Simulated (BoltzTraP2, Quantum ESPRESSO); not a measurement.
# LiF (Griceite): band edges, effective masses and transport, part 2 of 4

How do electrons and holes move in LiF (Griceite)? Find the band edges, their curvature and the transport coefficients against doping.

Quantum ESPRESSO 7.5; DFT LDA, scalar-relativistic, plane waves, PseudoDojo norm-conserving pseudopotentials.

So far. Step 2 (A first look on a coarse mesh): The cell starts stretched (-6.7 GPa), and the mesh shows a gap of 8.86 eV.

## Step 3: Ground state

The self-consistent density of the unstrained cell, on which its band runs build.

Input file scf.in:

```
&control
   calculation = 'scf'
   prefix = 'x'
   outdir = './tmp'
   pseudo_dir = './pseudo'
   tprnfor = .true.
   tstress = .true.
/
&system
   ibrav = 0
   nat = 2
   ntyp = 2
   ecutwfc = 84.0
   occupations = 'fixed'
   nbnd = 7
/
&electrons
   conv_thr = 1.0d-12
   mixing_beta = 0.7
   electron_maxstep = 100
/
ATOMIC_SPECIES
 Li      6.9400  Li.upf
 F      18.9984  F.upf
CELL_PARAMETERS angstrom
     0.000000000    2.014000000    2.014000000
     2.014000000    0.000000000    2.014000000
     2.014000000    2.014000000    0.000000000
ATOMIC_POSITIONS crystal
 Li     0.000000000   0.000000000   0.000000000
 F      0.500000000   0.500000000   0.500000000
K_POINTS automatic
 10 10 10 0 0 0
```

Command:

```sh
> OMP_NUM_THREADS=1 mpirun -n 8 pw.x -nk 8 -in scf.in > scf.out
```

What it wrote:

```text
[banner, memory and clock lines left out]
Program PWSCF v.7.5

     Message from routine setup:
     using ibrav=0 with symmetry is DISCOURAGED, use correct ibrav instead

     G-vector sticks info

     bravais-lattice index     =            0
     lattice parameter (alat)  =       5.3824  a.u.
     unit-cell volume          =     110.2567 (a.u.)^3
     number of atoms/cell      =            2
     number of atomic types    =            2
     number of electrons       =        10.00
     number of Kohn-Sham states=            7
     kinetic-energy cutoff     =      84.0000  Ry
     charge density cutoff     =     336.0000  Ry
     scf convergence threshold =      1.0E-12
     mixing beta               =       0.7000
     number of iterations used =            8  plain     mixing
     Exchange-correlation= SLA  PW   NOGX NOGC
                           (   1   4   0   0   0   0   0)

     celldm(1)=   5.382367  celldm(2)=   0.000000  celldm(3)=   0.000000
     celldm(4)=   0.000000  celldm(5)=   0.000000  celldm(6)=   0.000000

     crystal axes: (cart. coord. in units of alat)
               a(1) = (   0.000000   0.707107   0.707107 )
               a(2) = (   0.707107   0.000000   0.707107 )
               a(3) = (   0.707107   0.707107   0.000000 )

     reciprocal axes: (cart. coord. in units 2 pi/alat)
               b(1) = ( -0.707107  0.707107  0.707107 )
               b(2) = (  0.707107 -0.707107  0.707107 )
               b(3) = (  0.707107  0.707107 -0.707107 )

     PseudoPot. # 1 for Li read from file:
     ./pseudo/Li.upf
     Pseudo is Norm-conserving, Zval =  3.0
     Using radial grid of 1944 points,  4 beta functions with:
                l(1) =   0
                l(2) =   0
                l(3) =   1
                l(4) =   1

     PseudoPot. # 2 for F  read from file:
     ./pseudo/F.upf
     Pseudo is Norm-conserving + core correction, Zval =  7.0
     Using radial grid of  824 points,  5 beta functions with:
                l(1) =   0
                l(2) =   0
                l(3) =   1
                l(4) =   1
                l(5) =   2

     atomic species   valence    mass     pseudopotential
     Li                3.00     6.94000     Li( 1.00)
     F                 7.00    18.99840     F ( 1.00)

     48 Sym. Ops., with inversion, found

   Cartesian axes

     site n.     atom                  positions (alat units)
         1        Li     tau(   1) = (   0.0000000   0.0000000   0.0000000  )
         2        F      tau(   2) = (   0.7071068   0.7071068   0.7071068  )

     number of k points=    47
                       cart. coord. in units 2pi/alat
        k(    1) = (   0.0000000   0.0000000   0.0000000), wk =   0.0020000
        k(    2) = (   0.0707107   0.0707107  -0.0707107), wk =   0.0160000
        k(    3) = (   0.1414214   0.1414214  -0.1414214), wk =   0.0160000
        k(    4) = (   0.2121320   0.2121320  -0.2121320), wk =   0.0160000
        k(    5) = (   0.2828427   0.2828427  -0.2828427), wk =   0.0160000
        k(    6) = (  -0.3535534  -0.3535534   0.3535534), wk =   0.0080000
        k(    7) = (   0.1414214  -0.0000000   0.0000000), wk =   0.0120000
        k(    8) = (   0.2121320   0.0707107  -0.0707107), wk =   0.0480000
        k(    9) = (   0.2828427   0.1414214  -0.1414214), wk =   0.0480000
        k(   10) = (   0.3535534   0.2121320  -0.2121320), wk =   0.0480000
        k(   11) = (  -0.2828427  -0.4242641   0.4242641), wk =   0.0480000
        k(   12) = (  -0.2121320  -0.3535534   0.3535534), wk =   0.0480000
        k(   13) = (  -0.1414214  -0.2828427   0.2828427), wk =   0.0480000
        k(   14) = (  -0.0707107  -0.2121320   0.2121320), wk =   0.0480000
        k(   15) = (   0.0000000  -0.1414214   0.1414214), wk =   0.0240000
        k(   16) = (   0.2828427  -0.0000000   0.0000000), wk =   0.0120000
[...]
k(   40) = (   0.0000000  -0.2828427   0.4242641), wk =   0.0480000
        k(   41) = (  -0.1414214  -0.5656854   0.7071068), wk =   0.0480000
        k(   42) = (  -0.0707107  -0.4949747   0.6363961), wk =   0.0960000
        k(   43) = (   0.0000000  -0.4242641   0.5656854), wk =   0.0480000
        k(   44) = (  -0.7071068   0.1414214   0.0000000), wk =   0.0240000
        k(   45) = (  -0.1414214  -0.4242641   0.7071068), wk =   0.0480000
        k(   46) = (  -0.0707107  -0.3535534   0.6363961), wk =   0.0480000
        k(   47) = (  -0.7071068   0.2828427   0.0000000), wk =   0.0240000

     Dense  grid:    11575 G-vectors     FFT dimensions: (  32,  32,  32)

     Initial potential from superposition of free atoms

     starting charge       9.9953, renormalised to      10.0000
     Starting wfcs are    6 randomized atomic wfcs +    1 random wfcs

     per-process dynamical memory:    11.6 Mb

     Self-consistent Calculation

     iteration #  1     ecut=    84.00 Ry     beta= 0.70
     Davidson diagonalization with overlap
     ethr =  1.00E-02,  avg # of iterations =  3.6

     total energy              =     -63.61779891 Ry
     estimated scf accuracy    <       0.10436556 Ry

     iteration #  2     ecut=    84.00 Ry     beta= 0.70
     Davidson diagonalization with overlap
     ethr =  1.04E-03,  avg # of iterations =  2.0

     total energy              =     -63.64671856 Ry
     estimated scf accuracy    <       0.06977067 Ry

     iteration #  3     ecut=    84.00 Ry     beta= 0.70
     Davidson diagonalization with overlap
     ethr =  6.98E-04,  avg # of iterations =  2.0

     total energy              =     -63.66072608 Ry
     estimated scf accuracy    <       0.00046243 Ry

     iteration #  4     ecut=    84.00 Ry     beta= 0.70
     Davidson diagonalization with overlap
     ethr =  4.62E-06,  avg # of iterations =  3.3

     total energy              =     -63.66078375 Ry
     estimated scf accuracy    <       0.00003845 Ry

     iteration #  5     ecut=    84.00 Ry     beta= 0.70
     Davidson diagonalization with overlap
     ethr =  3.84E-07,  avg # of iterations =  2.1

     total energy              =     -63.66078916 Ry
     estimated scf accuracy    <       0.00000029 Ry

     iteration #  6     ecut=    84.00 Ry     beta= 0.70
     Davidson diagonalization with overlap
     ethr =  2.88E-09,  avg # of iterations =  2.0

     total energy              =     -63.66078924 Ry
     estimated scf accuracy    <       0.00000007 Ry

     iteration #  7     ecut=    84.00 Ry     beta= 0.70
     Davidson diagonalization with overlap
     ethr =  7.32E-10,  avg # of iterations =  1.9

     total energy              =     -63.66078925 Ry
     estimated scf accuracy    <          1.8E-09 Ry

     iteration #  8     ecut=    84.00 Ry     beta= 0.70
     Davidson diagonalization with overlap
     ethr =  1.77E-11,  avg # of iterations =  2.0

     total energy              =     -63.66078925 Ry
     estimated scf accuracy    <          4.5E-12 Ry

     iteration #  9     ecut=    84.00 Ry     beta= 0.70
     Davidson diagonalization with overlap
     ethr =  1.00E-13,  avg # of iterations =  2.0

     total energy              =     -63.66078925 Ry
     estimated scf accuracy    <          9.0E-12 Ry

     iteration # 10     ecut=    84.00 Ry     beta= 0.70
     Davidson diagonalization with overlap
     ethr =  1.00E-13,  avg # of iterations =  2.0

     End of self-consistent calculation

          k = 0.0000 0.0000 0.0000 (  1459 PWs)   bands (ev):

   -39.1795 -19.0085   0.5007   0.5007   0.5007   9.3650  23.9981

          k = 0.0707 0.0707-0.0707 (  1435 PWs)   bands (ev):

   -39.1730 -18.9691   0.2081   0.4776   0.4776   9.6503  21.3864

          k = 0.1414 0.1414-0.1414 (  1414 PWs)   bands (ev):

   -39.1558 -18.8633  -0.4927   0.4182   0.4182  10.2778  18.9285

          k = 0.2121 0.2121-0.2121 (  1429 PWs)   bands (ev):

   -39.1345 -18.7265  -1.2685   0.3475   0.3475  10.7894  17.4687

          k = 0.2828 0.2828-0.2828 (  1423 PWs)   bands (ev):

   -39.1173 -18.6108  -1.8469   0.2923   0.2923  10.9405  16.9571

          k =-0.3536-0.3536 0.3536 (  1458 PWs)   bands (ev):

   -39.1107 -18.5652  -2.0592   0.2717   0.2717  10.9308  16.8919

          k = 0.1414-0.0000 0.0000 (  1427 PWs)   bands (ev):

   -39.1708 -18.9549   0.2366   0.3995   0.3995   9.7682  22.2134

          k = 0.2121 0.0707-0.0707 (  1423 PWs)   bands (ev):

   -39.1573 -18.8683  -0.3070   0.2958   0.3540  10.3445  19.5406

          k = 0.2828 0.1414-0.1414 (  1424 PWs)   bands (ev):

   -39.1376 -18.7375  -1.0486   0.2075   0.2626  10.9883  17.6853

          k = 0.3536 0.2121-0.2121 (  1436 PWs)   bands (ev):

   -39.1191 -18.6103  -1.6765   0.1331   0.1679  11.3220  16.8167

          k =-0.2828-0.4243 0.4243 (  1446 PWs)   bands (ev):

   -39.1091 -18.5388  -1.9969   0.0177   0.1902  11.3621  16.5914

          k =-0.2121-0.3536 0.3536 (  1433 PWs)   bands (ev):

   -39.1112 -18.5553  -1.9198  -0.0381   0.2655  11.3472  16.5812

          k =-0.1414-0.2828 0.2828 (  1432 PWs)   bands (ev):

   -39.1248 -18.6520  -1.4699  -0.0102   0.3662  11.2144  16.9015

          k =-0.0707-0.2121 0.2121 (  1418 PWs)   bands (ev):

   -39.1445 -18.7868  -0.7879   0.1005   0.4554  10.7395  18.0070

          k = 0.0000-0.1414 0.1414 (  1432 PWs)   bands (ev):

   -39.1629 -18.9064  -0.1321   0.2848   0.4987  10.0746  19.8977

          k = 0.2828-0.0000 0.0000 (  1427 PWs)   bands (ev):

   -39.1485 -18.8003  -0.4875   0.1379   0.1379  10.8883  19.8748

          k = 0.3536 0.0707-0.0707 (  1431 PWs)   bands (ev):

[...]
k = 0.4243 0.1414-0.1414 (  1429 PWs)   bands (ev):

[...]
k =-0.2121-0.4950 0.4950 (  1437 PWs)   bands (ev):

[...]
k =-0.1414-0.4243 0.4243 (  1440 PWs)   bands (ev):

[...]
k =-0.0707-0.3536 0.3536 (  1434 PWs)   bands (ev):

[...]
k = 0.0000-0.2828 0.2828 (  1412 PWs)   bands (ev):

[...]
k = 0.4243 0.0000-0.0000 (  1435 PWs)   bands (ev):

[...]
k = 0.4950 0.0707-0.0707 (  1424 PWs)   bands (ev):

[...]
k =-0.1414-0.5657 0.5657 (  1440 PWs)   bands (ev):

[...]
k =-0.0707-0.4950 0.4950 (  1439 PWs)   bands (ev):

[...]
k =-0.0000-0.4243 0.4243 (  1448 PWs)   bands (ev):

[...]
k = 0.5657-0.0000 0.0000 (  1423 PWs)   bands (ev):

[...]
k =-0.0707-0.6364 0.6364 (  1433 PWs)   bands (ev):

[...]
k = 0.0000-0.5657 0.5657 (  1432 PWs)   bands (ev):

[...]
k =-0.7071 0.0000 0.0000 (  1428 PWs)   bands (ev):

[...]
k = 0.2828 0.1414 0.0000 (  1424 PWs)   bands (ev):

[...]
k = 0.3536 0.2121-0.0707 (  1430 PWs)   bands (ev):

[...]
k =-0.2828-0.4243 0.5657 (  1439 PWs)   bands (ev):

[...]
k =-0.2121-0.3536 0.4950 (  1442 PWs)   bands (ev):

[...]
k = 0.4243 0.1414-0.0000 (  1423 PWs)   bands (ev):

[...]
k =-0.2121-0.4950 0.6364 (  1433 PWs)   bands (ev):

[...]
k =-0.1414-0.4243 0.5657 (  1435 PWs)   bands (ev):

[...]
k =-0.0707-0.3536 0.4950 (  1440 PWs)   bands (ev):

[...]
k = 0.0000-0.2828 0.4243 (  1433 PWs)   bands (ev):

   -39.1103 -18.5125  -1.4878  -0.8360   0.1367  12.5409  15.9426

          k =-0.1414-0.5657 0.7071 (  1439 PWs)   bands (ev):

   -39.0997 -18.3697  -2.1438  -0.6450  -0.3390  14.0497  16.2744

          k =-0.0707-0.4950 0.6364 (  1433 PWs)   bands (ev):

   -39.0942 -18.3237  -2.1232  -0.9956  -0.3186  14.5747  15.5358

          k = 0.0000-0.4243 0.5657 (  1438 PWs)   bands (ev):

   -39.0944 -18.3434  -1.7930  -1.3442  -0.1908  14.3204  15.1169

          k =-0.7071 0.1414 0.0000 (  1428 PWs)   bands (ev):

   -39.0928 -18.2887  -2.4179  -0.7498  -0.4477  14.9485  16.0277

          k =-0.1414-0.4243 0.7071 (  1452 PWs)   bands (ev):

   -39.0970 -18.3673  -1.8042  -1.1823  -0.1925  14.0291  15.5034

          k =-0.0707-0.3536 0.6364 (  1434 PWs)   bands (ev):

   -39.0937 -18.3342  -1.6888  -1.4775  -0.2365  14.4826  15.2876

          k =-0.7071 0.2828 0.0000 (  1436 PWs)   bands (ev):

   -39.0920 -18.3059  -1.9451  -1.3111  -0.3254  15.0487  15.3667

     highest occupied, lowest unoccupied level (ev):     0.5007    9.3650

!    total energy              =     -63.66078925 Ry
     estimated scf accuracy    <          2.1E-14 Ry

     The total energy is the sum of the following terms:
     one-electron contribution =     -25.03635742 Ry
     hartree contribution      =      16.43543824 Ry
     xc contribution           =     -14.11159341 Ry
     ewald contribution        =     -40.94827666 Ry

     convergence has been achieved in  10 iterations

     Forces acting on atoms (cartesian axes, Ry/au):

     atom    1 type  1   force =     0.00000000   -0.00000000   -0.00000000
     atom    2 type  2   force =    -0.00000000    0.00000000    0.00000000

     Total force =     0.000000     Total SCF correction =     0.000000

     Computing stress (Cartesian axis) and pressure

          total   stress  (Ry/bohr**3)                   (kbar)     P=      -66.61
  -0.00045280  -0.00000000   0.00000000          -66.61       -0.00        0.00
  -0.00000000  -0.00045280  -0.00000000           -0.00      -66.61       -0.00
  -0.00000000  -0.00000000  -0.00045280           -0.00       -0.00      -66.61

     XML data file, charge density, pseudopotentials, collected wavefunctions
```

Wall time 1.4 s (8 MPI ranks of Arm Neoverse V2, shared host); peak memory 0.08 GiB.

Numbers from this step:

```yaml
pressure: -6.661 GPa
```

At this level the gap is 8.86 eV on the k-mesh of the self-consistent run, which can miss the band edges.

[end of part 2 of 4]

[Launcher and loader lines and one remark on files are left out of these logs.]

[Logs are printed without paths, hosts, clocks, repeated set-up lines and the standing remarks that a program may print on its own settings, such as how far it seeks lower states.]

[Hosts, paths, dates, database ids (printed as entryN), source tags and the programs' standing remarks are cut or masked in the printed files.]
